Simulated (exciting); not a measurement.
# Electron–core-hole interaction in the O K spectrum of ZrO2 (Cubic zirconia), part 2 of 3

How far do the exchange and direct terms reshape the O K edge of ZrO2 (Cubic zirconia)?

exciting sodium; X-ray absorption, core-level Bethe-Salpeter equation, exchange and statically screened direct term, Tamm-Dancoff, all-electron LAPW+lo PBE.

So far. Step 3 (A richer basis for the empty states): Against the first ground state the total energy moves by -11 meV an atom and the gap by 0.00 eV.

The database entry behind the starting cell differs from later determinations by our own check (about 0.5 % short), so it need not match the best structure at ambient conditions.

## 4. Screening, kernels and BSE for O atom 2

The absorber has 4 Zr at 2.20 Å (tetrahedral, site symmetry -43m).

The input, input.xml:

```
<input>
  <title>ZrO2</title>
  <structure speciespath="." autormt="false" epslat="1.0e-5">
    <crystal>
      <basevect>0.0000000000 4.7904557250 4.7904557250</basevect>
      <basevect>4.7904557250 0.0000000000 4.7904557250</basevect>
      <basevect>4.7904557250 4.7904557250 0.0000000000</basevect>
    </crystal>
    <species speciesfile="Zr.xml" rmt="2.240">
      <atom coord="0.0000000000 0.0000000000 0.0000000000"/>
    </species>
    <species speciesfile="O.xml" rmt="1.784">
      <atom coord="0.7500000000 0.7500000000 0.7500000000"/>
      <atom coord="0.2500000000 0.2500000000 0.2500000000"/>
    </species>
  </structure>
  <groundstate do="skip" xctype="GGA_PBE" ngridk="5 5 5" rgkmax="7" gmaxvr="14" nempty="8" swidth="0.001" maxscl="100" epsengy="1e-5"/>
  <xs xstype="BSE" ngridk="5 5 5" ngridq="5 5 5" vkloff="0.097 0.273 0.493" rgkmax="7" nempty="23" gqmax="3" lmaxapwwf="5" lmaxemat="2" broad="0.01654" tevout="true">
    <energywindow intv="18.206 19.823" points="439"/>
    <screening screentype="full" nempty="39"/>
    <BSE xas="true" xasspecies="2" xasatom="1" xasedge="K" bsetype="singlet" nstlxas="1 19"/>
    <qpointset>
      <qpoint>0 0 0</qpoint>
    </qpointset>
    <plan>
      <doonly task="xsgeneigvec"/>
      <doonly task="writepmatxs"/>
      <doonly task="scrgeneigvec"/>
      <doonly task="scrwritepmat"/>
      <doonly task="screen"/>
      <doonly task="scrcoulint"/>
      <doonly task="exccoulint"/>
    </plan>
  </xs>
</input>
```

The input, input.xml for the last start (plan only):

```
  <plan>
    <doonly task="bse"/>
  </plan>
```

Started as:

```bash
$ OMP_NUM_THREADS=1 mpirun -n 4 exciting
$ OMP_NUM_THREADS=4 exciting
```

Numbers of over 12 decimals in the logs are rounded to 6 here.

Log:

```text
| EXCITING SODIUM started for task xsgeneigvec ( 301)                          =
One-shot GS runs for BSE calculations
One-shot GS runs for k+qmt/2 grids
Info(xsgeneigvec): Generating eigenvectors for Q-point      1
Info(xsgeneigvec): Generation of eigenvectors finished
| EXCITING SODIUM started for task writepmatxs ( 320)                          =
Info(writepmatxs): Momentum matrix elements finished
| EXCITING SODIUM started for task scrgeneigvec ( 401)                         =
One-shot GS runs for BSE calculations
One-shot GS runs for k+qmt/2 grids
Info(xsgeneigvec): Generating eigenvectors for Q-point      1
Using screening GS parameters.
Info(xsgeneigvec): Generation of eigenvectors finished
| EXCITING SODIUM started for task scrwritepmat ( 420)                         =
Info(writepmatxs): Momentum matrix elements finished
Info(scrwritepmat): Momentum matrix elements for screening finished
| EXCITING SODIUM started for task screen ( 430)                               =
Info(screenlauncher): Calculating screening for unshifted q-grid.
Info(screenlauncher): Number of q points:      10
Info(screenlauncher): lowest (partially)  unoccupied state:     13
Info(screenlauncher): highest (partially) occupied state  :     12
Info(screenlauncher): number of occupied states considered:   12
Info(screenlauncher): number of unoccupied states considered:   40
Info(screenlauncher): Starting loop over q-points
Info(screenlauncher): Screening for unshifted q-grid finished
Info(screenlauncher): Screening finished
| EXCITING SODIUM started for task scrcoulint ( 440)                           =
Info(scrcoulintlauncher): Setting up screened Coulomb interaction matrix W.
Info(scrcoulintlauncher): Using momentum transfer vectors from list :   1 to  1
Info(scrcoulintlauncher): Calculating screened Coulomb interaction matrix W
Info(scrcoulintlauncher): Momentum transfer list index: iqmt=  1
Info(scrcoulintlauncher): Momentum transfer: vqmtl=   0.000   0.000   0.000
Info(scrcoulintlauncher): Calculating RR block of W
Info(scrcoulint): Inspecting occupations...
Info(setranges_modxs): Number of non-reduced k-points:      125
Info(setranges_modxs): Number of states considered:       36
Info(setranges_modxs): Number of (partially) occupied states:        2
Info(setranges_modxs): Highest (partially) occupied states:       12
Info(setranges_modxs): Number of (partially) unoccupied states:       24
Info(setranges_modxs): Lowest (partially) unoccupied states:       13
Info(scrcoulint): Selecting transitions...
Info(select_transitions): Inspecting transitions in the  band interval:
  lowest occupied state:   1
  highest occupied state:   2
  lowest unoccupied state:  13
  highest unoccupied state:  31
  Opening gap with a scissor of:      0.000/H      0.000/eV
Info(select_transitions): Number of participating transitions:    4750
Info(scrcoulint): Size of file SCCLI will be about     0.169449 GB
Info(scrcoulint): Using q-grid
Info(scrcoulint): Number of reduced q-points:     10
Info(scrcoulint): Number of non-reduced q-points:    125
Info(scrcoulint): Calculating W(G1,G2,qr) fourier coefficients
Info(scrcoulint): Calculating W matrix elements
Info(scrcoulintlauncher): Screened coulomb interaction finished for iqmt=   1
| EXCITING SODIUM started for task exccoulint ( 441)                           =
Info(exccoulintlauncher): Setting up exchange interaction matrix V.
Info(exccoulintlauncher): Using momentum transfer vectors from list :   1 to  1
Info(exccoulintlauncher):Calculating exchange interaction matrix V
Info(exccoulintlauncher): Momentum transfer list index: iqmt=  1
Info(exccoulintlauncher): Momentum transfer: vqmtl=   0.000   0.000   0.000
Info(exccoulintlauncher): Calculating RR block of V
Info(exccoulint): Inspecting occupations...
Info(setranges_modxs): Number of non-reduced k-points:      125
Info(setranges_modxs): Number of states considered:       36
Info(setranges_modxs): Number of (partially) occupied states:        2
Info(setranges_modxs): Highest (partially) occupied states:       12
Info(setranges_modxs): Number of (partially) unoccupied states:       24
Info(setranges_modxs): Lowest (partially) unoccupied states:       13
Info(exccoulint): Selecting transitions...
Info(select_transitions): Inspecting transitions in the  band interval:
  lowest occupied state:   1
  highest occupied state:   2
  lowest unoccupied state:  13
  highest unoccupied state:  31
  Opening gap with a scissor of:      0.000/H      0.000/eV
Info(select_transitions): Number of participating transitions:    4750
Info(exccoulint): Size of file EXCLI will be about     0.169449 GB
Info(exccoulint): Generating plane wave matrix elements for momentum transfer iqmt=   1
  Timing (in seconds)	   :     240.211
Info(exccoulint): Generating V matrix elements
Info(exccoulint): Zeroing Coulomb potential at G+qmt index:  1
Info(exccoulintlauncher): Exchange interaction finished for iqmt=   1
| EXCITING SODIUM started for task bse ( 445)                                  =
Info(bselauncher): Init time:    0.624204
Info(bselauncher): Setting up and diagonalizing BSE Hamiltonian.
Info(bselauncher): Using momentum transfer vectors from list :   1 to  1
Info(bselauncher): Distributing qmt-points over   1 processes.
Info(bselauncher): BSE type: singlet
Info(bselauncher): Momentum transfer list index: iqmt=  1
Info(bselauncher): Momentum transfer: vqmtl=   0.000   0.000   0.000
Info(bse): Inspecting occupations...
Info(setranges_modxs): Number of non-reduced k-points:      125
Info(setranges_modxs): Number of states considered:       36
Info(setranges_modxs): Number of (partially) occupied states:        2
Info(setranges_modxs): Highest (partially) occupied states:       12
Info(setranges_modxs): Number of (partially) unoccupied states:       24
Info(setranges_modxs): Lowest (partially) unoccupied states:       13
Info(select_transitions): Inspecting transitions in the  band interval:
  lowest occupied state:   1
  highest occupied state:   2
  lowest unoccupied state:  13
  highest unoccupied state:  31
  Opening gap with a scissor of:      0.000/H      0.000/eV
Info(select_transitions): Number of participating transitions:    4750
Info(bse): Selecting transitions...
Info(bse):bsegap (eV):   507.501000
Info(bse): Assembling BSE matrix
  RR/RA blocks of global BSE-Hamiltonian:
  Size of the Hamiltonian:    4750
  Number of k-points:     125
  Distributing matrix to   1 processes
  Local matrix shape   4750 x  4750
Info(bse): max local RAM needed for BSE matrices ~     0.336207 GB
Info(setup_bse_block): Setting up RR part of hamiltonian
Info(setup_bse_block): Singlet spin state
Info(bse): Diagonalizing RR Hamiltonian (TDA)
Info(bse): Invoking Lapack routine ZHEEVR
      4750 eigen solutions found in the interval:
         i1=       1 i2=    4750
Info(bse): Writing excition energies and oscillator strengths to text file.
Info(makespectrum_dist): Making spectrum using formula for coupling with time reversed AR basis.
Info(makespectrum_dist): Using formalism for vanishing momentum transfer.
Info(writederived): Writing quantities derived from the macroscopic dielectric function.
Info(bselauncher): Spectrum finished for iqmt=  1
Info(bselauncher): All done for BSE type singlet
```

Wall time 12 min (4 MPI ranks of Arm Neoverse V1, shared host).

Wall time by task: xsgeneigvec 5 s, writepmatxs 6.8 s, scrgeneigvec 4 s, scrwritepmat 2.6 s, screen 78 s, scrcoulint 5.3 min, exccoulint 4 min, bse 53 s.

The O K spectrum of O atom 2 (energy from the Kohn–Sham onset, core level to the lowest empty state found on the meshes used, 507.41 eV; the ground-state mesh sets it, and the shifted mesh has its lowest transition 0.09 eV above it; Im ε scaled to the maximum of the singlet run; cut below the end of the band set):

```tsv
E (eV)	Im ε
-4.0	0.02
-3.5	0.03
-3.0	0.04
-2.5	0.06
-2.0	0.09
-1.5	0.16
-1.0	0.38
-0.5	0.80
0.0	0.48
0.5	0.33
1.0	0.26
1.5	0.33
2.0	0.72
2.5	0.99
3.0	0.83
3.5	0.61
4.0	0.44
4.5	0.32
5.0	0.27
5.5	0.29
6.0	0.27
6.5	0.22
7.0	0.18
7.5	0.15
8.0	0.13
8.5	0.13
9.0	0.16
9.5	0.31
10.0	0.45
10.5	0.40
11.0	0.35
11.5	0.32
12.0	0.38
12.5	0.40
13.0	0.34
13.5	0.28
14.0	0.25
14.5	0.25
15.0	0.25
15.5	0.24
16.0	0.22
16.5	0.19
17.0	0.17
17.5	0.15
18.0	0.13
18.5	0.13
19.0	0.16
19.5	0.18
20.0	0.21
20.5	0.24
21.0	0.28
21.5	0.30
22.0	0.33
22.5	0.30
23.0	0.23
23.5	0.18
24.0	0.15
```

Maxima (height): -0.5 eV (0.80), 2.4 eV (1.00), 5.6 eV (0.29), 10.0 eV (0.45), 12.4 eV (0.41) and 22.1 eV (0.33).

The Hamiltonian has 4750 rows. The lowest groups of eigenvalues and the brightest ones, on the scale above (the program counts from the shifted mesh's onset, 0.09 eV higher). Core spinors bring spin-forbidden partners, so dark means forbidden by spin or by symmetry, and the shifted mesh splits states that symmetry would keep together:

```tsv
energy (eV)	states within 10 meV	relative strength
-0.530	3	dark
-0.507	3	1.00
-0.478	2	0.0087
-0.460	2	3.8e-4
-0.282	2	1.2e-4
-0.265	4	1.3e-4
2.105	3	0.10
2.118	4	0.20
2.340	3	0.097
2.350	3	0.27
2.363	2	0.13
9.755	2	0.089
```

## 5. Independent particles

input.xml: that of step 4 with these lines changed.

```diff
@@ -20,3 +20,3 @@
     <screening screentype="full" nempty="39"/>
-    <BSE xas="true" xasspecies="2" xasatom="1" xasedge="K" bsetype="singlet" nstlxas="1 19"/>
+    <BSE xas="true" xasspecies="2" xasatom="1" xasedge="K" bsetype="IP" nstlxas="1 19"/>
     <qpointset>
@@ -25,9 +25,3 @@
     <plan>
-      <doonly task="xsgeneigvec"/>
-      <doonly task="writepmatxs"/>
-      <doonly task="scrgeneigvec"/>
-      <doonly task="scrwritepmat"/>
-      <doonly task="screen"/>
-      <doonly task="scrcoulint"/>
-      <doonly task="exccoulint"/>
+      <doonly task="bse"/>
     </plan>
```

Started as:

```bash
$ OMP_NUM_THREADS=4 exciting
```

Log:

```text
| EXCITING SODIUM started for task bse ( 445)                                  =
Info(bselauncher): Init time:    0.626996
Info(bselauncher): Setting up and diagonalizing BSE Hamiltonian.
Info(bselauncher): Using momentum transfer vectors from list :   1 to  1
Info(bselauncher): Distributing qmt-points over   1 processes.
Info(bselauncher): BSE type: IP
Info(bselauncher): Momentum transfer list index: iqmt=  1
Info(bselauncher): Momentum transfer: vqmtl=   0.000   0.000   0.000
Info(bse): Inspecting occupations...
Info(setranges_modxs): Number of non-reduced k-points:      125
[...]
highest unoccupied state:  31
  Opening gap with a scissor of:      0.000/H      0.000/eV
Info(select_transitions): Number of participating transitions:    4750
Info(bse): Selecting transitions...
Info(bse):bsegap (eV):   507.501000
Info(bse): IP requested, nothing much to do
Info(bse): Writing excition energies and oscillator strengths to text file.
Info(makespectrum_dist): Making spectrum using formula for coupling with time reversed AR basis.
Info(makespectrum_dist): Using formalism for vanishing momentum transfer.
Info(writederived): Writing quantities derived from the macroscopic dielectric function.
Info(bselauncher): Spectrum finished for iqmt=  1
Info(bselauncher): All done for BSE type IP
```

The job ended after 1.5 s (4 threads).

Maxima (height): 0.8 eV (0.43), 4.6 eV (0.72), 11.6 eV (0.36), 13.3 eV (0.45) and 23.1 eV (0.48). Against the singlet run the r.m.s. difference is 68 %. Moving the earlier curve by +1.6 eV leaves 31 %. The highest maximum lies at 4.6 eV (0.72), against 2.4 eV (1.00).

## 6. Exchange alone

input.xml: that of step 5 with these lines changed.

```diff
@@ -20,3 +20,3 @@
     <screening screentype="full" nempty="39"/>
-    <BSE xas="true" xasspecies="2" xasatom="1" xasedge="K" bsetype="IP" nstlxas="1 19"/>
+    <BSE xas="true" xasspecies="2" xasatom="1" xasedge="K" bsetype="RPA" nstlxas="1 19"/>
     <qpointset>
```

Started as:

```bash
$ OMP_NUM_THREADS=4 exciting
```

Log:

```text
| EXCITING SODIUM started for task bse ( 445)                                  =
Info(bselauncher): Init time:    0.626294
Info(bselauncher): Setting up and diagonalizing BSE Hamiltonian.
Info(bselauncher): Using momentum transfer vectors from list :   1 to  1
Info(bselauncher): Distributing qmt-points over   1 processes.
Info(bselauncher): BSE type: RPA
Info(bselauncher): Momentum transfer list index: iqmt=  1
Info(bselauncher): Momentum transfer: vqmtl=   0.000   0.000   0.000
Info(bse): Inspecting occupations...
Info(setranges_modxs): Number of non-reduced k-points:      125
[...]
Info(setup_bse_block): Setting up RR part of hamiltonian
Info(setup_bse_block): Using RPA approximation
Info(bse): Diagonalizing RR Hamiltonian (TDA)
Info(bse): Invoking Lapack routine ZHEEVR
      4750 eigen solutions found in the interval:
         i1=       1 i2=    4750
Info(bse): Writing excition energies and oscillator strengths to text file.
Info(makespectrum_dist): Making spectrum using formula for coupling with time reversed AR basis.
Info(makespectrum_dist): Using formalism for vanishing momentum transfer.
Info(writederived): Writing quantities derived from the macroscopic dielectric function.
Info(bselauncher): Spectrum finished for iqmt=  1
Info(bselauncher): All done for BSE type RPA
```

It took 52 s on 4 threads.

Maxima (height): 0.9 eV (0.41), 4.7 eV (0.71), 11.6 eV (0.36), 13.4 eV (0.44) and 23.2 eV (0.49). The spectrum differs from the independent-particle run by 3 % r.m.s.

## 7. Direct term alone

input.xml: that of step 6 with these lines changed.

```diff
@@ -20,3 +20,3 @@
     <screening screentype="full" nempty="39"/>
-    <BSE xas="true" xasspecies="2" xasatom="1" xasedge="K" bsetype="RPA" nstlxas="1 19"/>
+    <BSE xas="true" xasspecies="2" xasatom="1" xasedge="K" bsetype="triplet" nstlxas="1 19"/>
     <qpointset>
```

Started as:

```bash
$ OMP_NUM_THREADS=4 exciting
```

Log:

```text
| EXCITING SODIUM started for task bse ( 445)                                  =
Info(bselauncher): Init time:    0.628659
Info(bselauncher): Setting up and diagonalizing BSE Hamiltonian.
Info(bselauncher): Using momentum transfer vectors from list :   1 to  1
Info(bselauncher): Distributing qmt-points over   1 processes.
Info(bselauncher): BSE type: triplet
Info(bselauncher): Momentum transfer list index: iqmt=  1
Info(bselauncher): Momentum transfer: vqmtl=   0.000   0.000   0.000
Info(bse): Inspecting occupations...
[...]
Info(setup_bse_block): Setting up RR part of hamiltonian
Info(setup_bse_block): Triplet spin state
Info(bse): Diagonalizing RR Hamiltonian (TDA)
Info(bse): Invoking Lapack routine ZHEEVR
      4750 eigen solutions found in the interval:
         i1=       1 i2=    4750
Info(bse): Writing excition energies and oscillator strengths to text file.
Info(makespectrum_dist): Making spectrum using formula for coupling with time reversed AR basis.
Info(makespectrum_dist): Using formalism for vanishing momentum transfer.
Info(writederived): Writing quantities derived from the macroscopic dielectric function.
Info(bselauncher): Spectrum finished for iqmt=  1
Info(bselauncher): All done for BSE type triplet
```

Elapsed: 52 s, on 4 threads.

(Part 2 of 3 ends here.)

[Banner, clock and machine lines of the logs are left out without a mark of their own.]

[Logs are printed without paths, hosts, clocks, repeated set-up lines and the standing remarks that a program may print on its own settings, such as how far it seeks lower states.]

[Hosts, paths, dates, database ids (printed as entryN), source tags and the programs' standing remarks are cut or masked in the printed files.]
